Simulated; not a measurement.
# V_F-H in LiF (Fm-3m), charge +1

One charge state (+1) of a complex in LiF (Fm-3m), run in a cell of 64 host atoms with 1 F taken out and 1 H put in.

Main program and level: unnamed code; plane-wave PAW DFT, PBEsol; relaxation and single points of a defect supercell at fixed charge in a uniform background.

### Step 1. Starting point

The cell holds 64 atoms: 32 Li, 31 F and 1 H. Its edges and angles: a = 8.013 Å, b = 8.013 Å, c = 8.013 Å, α = 90.0°, β = 90.0°, γ = 90.0°. It derives from LiF (space group Fm-3m). Nearest the centre at fractional (0.250, 0.500, 0.500): H64 at 0.34 Å, Li56 at 2.00 Å, Li28 at 2.00 Å, Li27 at 2.00 Å, Li25 at 2.00 Å, Li12 at 2.00 Å, Li19 at 2.00 Å, F52 at 2.83 Å. The cell carries charge +1.

Structure file:

```xyz
64
Lattice="8.0132 0.0000 0.0000 0.0000 8.0132 0.0000 0.0000 0.0000 8.0132" Properties=species:S:1:pos:R:3 pbc="T T T"
Li    0.0000    0.0000    0.0000
Li    0.0000    2.0033    2.0033
Li    2.0033    0.0000    2.0033
Li    2.0033    2.0033    0.0000
F     0.0000    0.0000    2.0033
F     0.0000    2.0033    0.0000
F     2.0033    0.0000    0.0000
F     2.0033    2.0033    2.0033
Li    0.0000    0.0000    4.0066
Li    0.0000    2.0033    6.0099
Li    2.0033    0.0000    6.0099
Li    2.0033    2.0033    4.0066
F     0.0000    0.0000    6.0099
F     0.0000    2.0033    4.0066
F     2.0033    0.0000    4.0066
F     2.0033    2.0033    6.0099
Li    0.0000    4.0066    0.0000
Li    0.0000    6.0099    2.0033
Li    2.0033    4.0066    2.0033
Li    2.0033    6.0099    0.0000
F     0.0000    4.0066    2.0033
F     0.0000    6.0099    0.0000
F     2.0033    4.0066    0.0000
F     2.0033    6.0099    2.0033
Li    0.0000    4.0066    4.0066
Li    0.0000    6.0099    6.0099
Li    2.0033    4.0066    6.0099
Li    2.0033    6.0099    4.0066
F     0.0000    4.0066    6.0099
F     0.0000    6.0099    4.0066
F     2.0033    6.0099    6.0099
Li    4.0066    0.0000    0.0000
Li    4.0066    2.0033    2.0033
Li    6.0099    0.0000    2.0033
Li    6.0099    2.0033    0.0000
F     4.0066    0.0000    2.0033
F     4.0066    2.0033    0.0000
F     6.0099    0.0000    0.0000
F     6.0099    2.0033    2.0033
Li    4.0066    0.0000    4.0066
Li    4.0066    2.0033    6.0099
Li    6.0099    0.0000    6.0099
Li    6.0099    2.0033    4.0066
F     4.0066    0.0000    6.0099
F     4.0066    2.0033    4.0066
F     6.0099    0.0000    4.0066
F     6.0099    2.0033    6.0099
Li    4.0066    4.0066    0.0000
Li    4.0066    6.0099    2.0033
Li    6.0099    4.0066    2.0033
Li    6.0099    6.0099    0.0000
F     4.0066    4.0066    2.0033
F     4.0066    6.0099    0.0000
F     6.0099    4.0066    0.0000
F     6.0099    6.0099    2.0033
Li    4.0066    4.0066    4.0066
Li    4.0066    6.0099    6.0099
Li    6.0099    4.0066    6.0099
Li    6.0099    6.0099    4.0066
F     4.0066    4.0066    6.0099
F     4.0066    6.0099    4.0066
F     6.0099    4.0066    4.0066
F     6.0099    6.0099    6.0099
H     2.0033    3.6713    4.0066
```

The host's dielectric constants go in as inputs: 2.09 for the electrons alone, 9.46 with the ions, from a response run on this crystal (DFPT, PBEsol) at that run's own cell.

The cell's shortest repeat is 8.0 Å.

Spin is on, and the cell's moment is fixed at 1 μB.

### Step 2. Relaxing the atoms, PBEsol

Random displacements of about 0.05 Å break the site symmetry at the start, so that the relaxation can reach a distorted minimum if there is one. Forces are taken at one point at (¼, ¼, ¼). The cell holds 1 electron fewer than the neutral one, with a uniform background that keeps it neutral on the whole. The electron count is odd, so at least one spin is unpaired; this run locks the moment at 1 μB.

Input file qp1_M1.relax/input.yaml:

```yaml
crystal:
  lattice:
    - [4.0065877, 0.0, 0.0]
    - [0.0, 4.0065877, 0.0]
    - [0.0, 0.0, 4.0065877]
  atoms:
    - { symbol: Li, position: [0.0, 0.0, 0.0] }
    - { symbol: Li, position: [0.0, 0.5, 0.5] }
    - { symbol: Li, position: [0.5, 0.0, 0.5] }
    - { symbol: Li, position: [0.5, 0.5, 0.0] }
    - { symbol: F, position: [0.0, 0.0, 0.5] }
    - { symbol: F, position: [0.0, 0.5, 0.0] }
    - { symbol: F, position: [0.5, 0.0, 0.0] }
    - { symbol: F, position: [0.5, 0.5, 0.5] }
  supercell: [2, 2, 2]
  defects:
    - { vacancy: 30 }
    - { interstitial: { symbol: H, position: [0.25, 0.458158, 0.5] } }
total_charge: 1
basis:
  ecutwfc: 420
  xc_grid: 2
hamiltonian:
  xc: pbesol
  pseudopotentials: { kind: paw, paw: { folder: soft_1 }, xc_functional: pbe }
kpoints:
  mp_grid: { grid: [1, 1, 1], shift: [0.25, 0.25, 0.25] }
magnetization:
  spin_polarized: true
  initial_magnetization: 1
  spin_locking: { lock_magnetization: hard }
scf:
  occupations: { method: fixed }
  max_iter: 60
output:
  forces: true
  charged_corrections:
    epsilon: 2.09
    static_epsilon: 9.46
    defect_position: [0.25, 0.5, 0.5]
relax:
  f_tol: 0.02
  max_steps: 80
  random_displacement: { amplitude: 0.05, seed: 3274 }
checkpoint:
  write: "../qp1_M1.relax.run"
  compress: false
  write_wavefunctions: true
  write_every: 100000
```

The run is started by

```sh
$ dft run input.yaml --threads 8 --pin off --max-ram 15073MiB --backend cpu --events-out ev --progress --plain --runs-dir out
```

Numbers of over 12 decimals in the logs are rounded to 6 here.

Output:

```text
[... repeated set-up lines and file paths are left out, and long positions are rounded to six places ...]
Engine: dft, x86_64-unknown-linux-gnu
Pseudopotentials: kind: paw
Pseudopotential: Li, paw, valence charge 3, recommended cutoff 420 eV (normal), soft_1/Li.paw
Pseudopotential: F, paw, valence charge 7, recommended cutoff 420 eV (normal), soft_1/F.paw
Pseudopotential: H, paw, valence charge 1, recommended cutoff 420 eV (normal), soft_1/H.paw
Functional definition: PBEsol
  exchange = pbesol_x
  correlation = pbesol_c
Crystal: 64 atoms, lattice volume = 514.534 Å³
Basis set: ecut = 420 eV, 10059 PW (Γ), exchange–correlation on 108×108×108 points (8 copies of the dense FFT grid, shifted against one another)
Bands: 221, of which v1, the nominal top of the filled ones, is band 157 counted from 1 (156 counted from 0)
Symmetry: 1 space group operations
k-points: 1
Non-local potential: Li, projectors of the file, l = 0: 3, l = 1: 2, l = 2: 1
Non-local potential: F, projectors of the file, l = 0: 2, l = 1: 2, l = 2: 1
Non-local potential: H, projectors of the file, l = 0: 2, l = 1: 1
PAW form: soft (Blöchl's): semilocal exchange-correlation on the pseudo side does not see the compensation charge
PAW frozen core: F, regenerated for the run's functional, and the local potential with it (the file was generated under x = pbe(κ = 0.804, μ = 0.219515), c = pbe(β = 0.066725))
PAW one-centre angular grid: Li, 110 points (default); XC on 64 Gauss nodes
PAW one-centre angular grid: F, 110 points (default); XC on 64 Gauss nodes
PAW one-centre angular grid: H, 110 points (default); XC on 64 Gauss nodes
Initial density: superposition of atomic densities (chi_scale 0.1, normalization cell, long waves kept (reshape's long-wave potential 0.40 eV rms))
Starting moments: Σ|m| = 1 μB on 64 of 64 sites
Initial wavefunctions: pseudopotential atomic-orbital guess
Functional: x = pbesol(κ = 0.804, μ = 0.123457), c = pbesol(β = 0.046)
SCF iter   1: F=—  HF=-31422.125190 eV  |F-HF|=—  |Δ(HF+E_count)|=         —  Δρ=3.76e-2 (↑3.12e-2 ↓3.76e-2)  dr2=1.68e1  dr2_m=2.20e-1  M=1.000 μB ∫|m|=1.024 μB  β_m=0.30  ethr=3.10e-3  ⟨swp⟩=4.0  Hψ=1322  notcnv=0  defer=124
preconditioner: auto → Resta (q_TF=auto, 2.511 Å⁻¹)  ε∞=2.7  [insulator: Δε(μ)=0.047 eV  Ē_g=19.555 eV  n_scr=146 (ndim 8)  ℏωp=25.8 eV  f_vac=0.000  ε∞_Penn≈2.7]
spin=Collinear: Resta preconditioning applied to the charge; magnetization (m = ρ↑ − ρ↓) channel mixes plain (no charge-response kernel on spin).
SCF iter   2: F=—  HF=-31422.157975 eV  |F-HF|=—  |Δ(HF+E_count)|=   3.28e-2  Δρ=2.46e-2 (↑2.15e-2 ↓2.46e-2)  dr2=5.54e0  dr2_m=1.83e-1  M=1.000 μB ∫|m|=1.038 μB  β_m=0.42  ethr=3.10e-3  ⟨swp⟩=2.0  Hψ=466  notcnv=0  defer=121
SCF iter   3: F=—  HF=-31423.742677 eV  |F-HF|=—  |Δ(HF+E_count)|=    1.58e0  Δρ=1.45e-2 (↑1.30e-2 ↓1.45e-2)  dr2=2.00e0  dr2_m=8.78e-2  M=1.000 μB ∫|m|=1.042 μB  β_m=0.68  ethr=1.77e-3  ⟨swp⟩=2.0  Hψ=464  notcnv=0  defer=123
SCF iter   4: F=—  HF=-31424.452925 eV  |F-HF|=—  |Δ(HF+E_count)|=   7.10e-1  Δρ=5.99e-3 (↑5.57e-3 ↓5.99e-3)  dr2=3.82e-1  dr2_m=2.57e-3  M=1.000 μB ∫|m|=1.049 μB  β_m=0.60  ethr=6.39e-4  ⟨swp⟩=2.5  Hψ=539  notcnv=0  defer=122
SCF iter   5: F=—  HF=-31424.383870 eV  |F-HF|=—  |Δ(HF+E_count)|=   6.91e-2  Δρ=9.88e-4 (↑9.88e-4 ↓9.84e-4)  dr2=1.44e-2  dr2_m=4.88e-4  M=1.000 μB ∫|m|=1.051 μB  β_m=0.74  ethr=1.22e-4  ⟨swp⟩=2.5  Hψ=643  notcnv=0  defer=125
SCF iter   6: F=—  HF=-31424.394036 eV  |F-HF|=—  |Δ(HF+E_count)|=   1.02e-2  Δρ=6.14e-4 (↑4.89e-4 ↓6.14e-4)  dr2=3.63e-3  dr2_m=6.84e-5  M=1.000 μB ∫|m|=1.050 μB  β_m=0.67  ethr=4.59e-6  ⟨swp⟩=2.5  Hψ=574  notcnv=0  defer=125
SCF iter   7: F=—  HF=-31424.394589 eV  |F-HF|=—  |Δ(HF+E_count)|=   5.53e-4  Δρ=1.86e-4 (↑1.25e-4 ↓1.86e-4)  dr2=2.48e-4  dr2_m=1.77e-5  M=1.000 μB ∫|m|=1.050 μB  β_m=0.72  ethr=1.16e-6  ⟨swp⟩=2.0  Hψ=633  notcnv=0  defer=125
SCF iter   8: F=—  HF=-31424.394681 eV  |F-HF|=—  |Δ(HF+E_count)|=   9.25e-5  Δρ=5.29e-5 (↑4.23e-5 ↓5.29e-5)  dr2=2.61e-5  dr2_m=1.61e-6  M=1.000 μB ∫|m|=1.050 μB  β_m=0.71  ethr=7.91e-8  ⟨swp⟩=2.0  Hψ=569  notcnv=0  defer=125
SCF iter   9: F=—  HF=-31424.394692 eV  |F-HF|=—  |Δ(HF+E_count)|=   1.11e-5  Δρ=2.53e-5 (↑1.89e-5 ↓2.53e-5)  dr2=5.79e-6  dr2_m=3.95e-7  M=1.000 μB ∫|m|=1.050 μB  β_m=0.63  ethr=3.19e-9  ⟨swp⟩=3.0  Hψ=979  notcnv=0
SCF iter  10: F=—  HF=-31424.394693 eV  |F-HF|=—  |Δ(HF+E_count)|=   6.06e-7  Δρ=7.91e-6 (↑6.38e-6 ↓7.91e-6)  dr2=3.38e-7  dr2_m=9.68e-8  M=1.000 μB ∫|m|=1.050 μB  β_m=0.82  ethr=1.85e-9  ⟨swp⟩=3.0  Hψ=874  notcnv=0
SCF iter  11: F=-31424.394693 eV  HF=-31424.394693 eV  |F-HF|=1.29e-7  |Δ(HF+E_count)|=   4.81e-7  Δρ=4.33e-6 (↑3.62e-6 ↓4.33e-6)  dr2=1.84e-7  dr2_m=6.69e-9  M=1.000 μB ∫|m|=1.050 μB  ethr=1.08e-10  ⟨swp⟩=2.0  Hψ=763  notcnv=0
SCF 1 converged in 11 iterations: F = -31424.394693 eV  dr2 = 1.84e-7
  greatest PAW one-centre occupation: 1.000 electrons in one spin orbital (limit 2), on the Li atom at site 11 (counted from 0), in its partial waves of l = 0
relax step   1: F+E_penalty+E_count = -31424.39469333 eV  Δ(F+E_penalty+E_count) = +0.000e0 eV  max|allowed force component| = 1.992e0 eV/Å  Δτ_max = 0.0000 Å  (11 SCF iters, dr2 threshold 1.00e-5 eV, accepted)
[... the SCF cycles and remarks between the steps are left out from here to the last step ...]
relax step   2: F+E_penalty+E_count = -31425.30800465 eV  Δ(F+E_penalty+E_count) = -9.133e-1 eV  max|allowed force component| = 1.151e0 eV/Å  Δτ_max = 0.1035 Å  (6 SCF iters, dr2 threshold 1.00e-4 eV, accepted)
relax step   3: F+E_penalty+E_count = -31425.81302925 eV  Δ(F+E_penalty+E_count) = -5.050e-1 eV  max|allowed force component| = 1.396e-1 eV/Å  Δτ_max = 0.2000 Å  (6 SCF iters, dr2 threshold 8.29e-5 eV, accepted)
relax step   4: F+E_penalty+E_count = -31425.82307727 eV  Δ(F+E_penalty+E_count) = -1.005e-2 eV  max|allowed force component| = 1.879e-2 eV/Å  Δτ_max = 0.0812 Å  (8 SCF iters, dr2 threshold 1.22e-6 eV, accepted)
iter 1 solved again at ethr=9.26e-12 eV; its pass at ethr=3.10e-3 eV (dr2=2.90e-8 eV) is discarded
SCF iter   1: F=—  HF=-31425.823077 eV  |F-HF|=—  |Δ(HF+E_count)|=         —  Δρ=1.71e-6 (↑1.33e-6 ↓1.71e-6)  dr2=2.83e-8  dr2_m=1.77e-9  M=1.000 μB ∫|m|=1.034 μB  β_m=0.30  ethr=9.26e-12  ⟨swp⟩=1.0  Hψ=1049  notcnv=0  defer=116
SCF iter   2: F=-31425.823077 eV  HF=-31425.823077 eV  |F-HF|=1.56e-8  |Δ(HF+E_count)|=   8.73e-9  Δρ=9.88e-7 (↑6.22e-7 ↓9.88e-7)  dr2=9.12e-9  dr2_m=1.09e-9  M=1.000 μB ∫|m|=1.034 μB  ethr=9.04e-12  ⟨swp⟩=2.0  Hψ=763  notcnv=0
SCF 5 converged in 2 iterations: F = -31425.823077 eV  dr2 = 9.12e-9
relax step   5: F+E_penalty+E_count = -31425.82307728 eV  Δ(F+E_penalty+E_count) = -1.112e-8 eV  max|allowed force component| = 1.879e-2 eV/Å  Δτ_max = 0.0000 Å  (2 SCF iters, accepted)
NSCF: frozen V_eff on 1 k-points
the band table was solved once a step of the walk had ended and its energy, with any forces and stress, was formed, with the checks that follow a solve (2077 applications of the Hamiltonian). They found nothing against the state; [...]
SCF converged after 2 iterations
Magnetization: 1.0000 μB (157.0000 up, 156.0000 down)
Absolute magnetization: 1.0327 μB (∫|ρ↑−ρ↓|, with the PAW one-centre terms)
Spin contamination: 0.0014 ħ² per cell (⟨S²⟩ above its minimum at these occupations)
Per-site moments (μB) at R_I (Å): [(-1.2230185463081014e-6, 0.821488), (-7.758053627541727e-5, 0.826108), (0.000115977, 0.814793), [... 61 left out ...]
Free energy (F): -31425.823077 eV
Harris-Foulkes:  -31425.823077 eV  (|F-HF|=1.56e-8)
Internal energy: -31425.823077 eV  (E = F + TS)
E sigma→0 (E₀):  -31425.823077 eV
Fermi energy:    0.863477 (↑ 0.860490, ↓ 0.863477) eV
--- Per-component energies (eV) ---
  E_band       = -3711.448399
  E_kinetic    = 6704.718217
  E_local      = -20647.328688  (includes V_loc(G=0)·N_el)
  E_nonlocal   = 2092.014208
  E_hartree    = 7187.917944
  E_xc         = -2671.008187
  E_vxc        = -3450.613802  (∫ρ·V_xc dr)
  E_paw        = -6869.792100  (= ΣΔE_a)
  E_vpaw       = -2786.111373  (= ΣTr[D̂ρ^β])
  E_aug_tail   = 0.029981  (compensation charges beyond the density's cutoff)
  E_ewald      = -17223.690175
  E_core_change = 1.315723  (= ΣΔE_core)
  E_smearing   = -0.000000  (= −TS)
  E_closure    = 0.000000  (closes the sum)
  E_deformation_potential = 15.667340  (in the stress; not in F)
  Σ components = -31425.823077   (vs F -31425.823077, Δ=0.00e0)
--- Forces (eV/Å), atoms counted from 1 ---
  atom   1  Li    -0.00327732    -0.00293433    -0.00031088
  atom   2  Li    -0.00326584    -0.00269310    -0.00512852
  [... 9 atoms left out ...]
  atom  12  Li     0.00060363    -0.00143971     0.00085157
  [... 6 atoms left out ...]
  atom  19  Li     0.00088050     0.00137003    -0.00367705
  [... 5 atoms left out ...]
  atom  25  Li    -0.00109098     0.00089017    -0.00244640
  [... 1 atom left out ...]
  atom  27  Li     0.00062977    -0.00045577     0.00459475
  atom  28  Li    -0.00286014     0.00042178     0.00059141
  [... 16 atoms left out ...]
  atom  45  F     -0.01457784     0.01614386     0.00032675
  [... 6 atoms left out ...]
  atom  52  F     -0.01641658    -0.00141843     0.01878691
  [... 3 atoms left out ...]
  atom  56  Li     0.00200149    -0.00035965    -0.00227852
  [... 3 atoms left out ...]
  atom  60  F     -0.01648257     0.00065115    -0.01793195
  [... 3 atoms left out ...]
  atom  64  H     -0.00062111     0.00531702     0.00010729
  max |Σ_I F_I| component: 1.47e-4 eV/Å
--- Charged-cell corrections in eV (Makov–Payne, q = +1.000 e, ε = 9.460) ---
  F (periodic)     = -31425.823077  (uncorrected; the corrections below are reported, never added to it)
  E_corr1          = +0.269483  (monopole, q²α_M/2εL)
  F Makov-Payne    = -31425.553595  (F + E_corr1; no measured alignment; for a localised charge, not one spread in a band: unchecked)
  no potential alignment in this run, which stands beside a crystal: run the host's input off dft write-host-input, and read the two finished runs by dft place-levels (neither reads a slab, a wire or a sheet, whose cell leaves a vacuum)
--- Band table (eV) ---
  k-point 0 ↑: bands = ["-39.3279", "-39.3182", "-39.3178", "-39.3147", [... 213 left out ...] "18.2172", "18.2200", "18.8803", "18.9303"]
  k-point 0 ↓: bands = ["-39.3265", "-39.3169", "-39.3165", "-39.3133", [... 213 left out ...] "18.3501", "18.3526", "18.9806", "18.9828"]
--- Relaxed structure (5 steps of the walk, 5 accepted, 0 SCFs on fresh bases) ---
  F+E_penalty+E_count = -31425.82307728 eV   max|allowed force component| = 1.879e-2 eV/Å
  atoms:
    - { symbol: Li, position: [-0.000799, -0.000288, -0.000675] }
    - { symbol: Li, position: [0.000619, 0.249482, 0.249291] }
    [... 9 atoms left out ...]
    - { symbol: Li, position: [0.250651, 0.226014, 0.499254] }
    [... 6 atoms left out ...]
    - { symbol: Li, position: [0.250607, 0.499584, 0.225924] }
    [... 5 atoms left out ...]
    - { symbol: Li, position: [-0.022715, 0.499608, 0.499399] }
    [... 1 atom left out ...]
    - { symbol: Li, position: [0.250605, 0.499608, 0.772607] }
    - { symbol: Li, position: [0.250762, 0.772801, 0.499233] }
    [... 16 atoms left out ...]
    - { symbol: F, position: [0.495548, 0.254609, 0.499278] }
    [... 6 atoms left out ...]
    - { symbol: F, position: [0.495618, 0.499573, 0.254288] }
    [... 3 atoms left out ...]
    - { symbol: Li, position: [0.524064, 0.499581, 0.499389] }
    [... 3 atoms left out ...]
    - { symbol: F, position: [0.495588, 0.499539, 0.744256] }
    [... 3 atoms left out ...]
    - { symbol: H, position: [0.250771, 0.498385, 0.499219] }
```

The job ended after 11 s (8 threads of Intel Xeon 6975P-C (Granite Rapids), shared host; peak memory 1.6 GiB; 76 s of CPU time).

Relaxation path:

```csv
step,energy less that of the first step (eV),largest force component (eV/Å)
1,0.0000,1.9917
2,-0.9133,1.1514
3,-1.4183,0.1396
4,-1.4284,0.0188
5,-1.4284,0.0188
```

The atoms that moved most (Å, from the sites as typed, ahead of the random displacement, the mean shift of all atoms taken out):

```csv
atom,dx,dy,dz,length
H64,0.001,0.321,-0.001,0.321
Li12,0.000,-0.194,0.000,0.194
Li25,-0.187,-0.005,0.001,0.188
Li56,0.187,-0.005,0.001,0.187
Li19,-0.001,-0.005,-0.187,0.187
Li27,-0.001,-0.005,0.187,0.187
Li28,0.001,0.181,0.000,0.181
F61,-0.041,-0.046,0.000,0.062
```

The largest force component ends at 0.0188 eV/Å, within the tolerance of 0.02 eV/Å. The energy fell by 1.43 eV, counted from the randomly displaced start.

Neighbours of the ideal centre at the end:

```csv
atom,distance (Å)
H64,0.016
Li27,2.184
Li25,2.185
Li28,2.186
Li12,2.196
Li56,2.196
Li19,2.196
F29,2.768
F31,2.769
F30,2.770
F14,2.773
F16,2.775
F60,2.776
F21,2.776
F61,2.776
F24,2.777
```

Neighbours of the added atoms: H64: Li12 2.18, Li56 2.19, Li19 2.19 Å.

[end of part 1 of 2]

[Logs are printed without paths, hosts, clocks, repeated set-up lines and the standing remarks that a program may print on its own settings, such as how far it seeks lower states.]

[Hosts, paths, dates, database ids (printed as entryN), source tags and the programs' standing remarks are cut or masked in the printed files.]

[A defect's name tells the site on which it was built; relaxed atoms can leave that site.]

[For some hosts the program warned that the k-mesh of the response run may be too coarse for force constants and the static dielectric constant; such warnings are not shown here.]
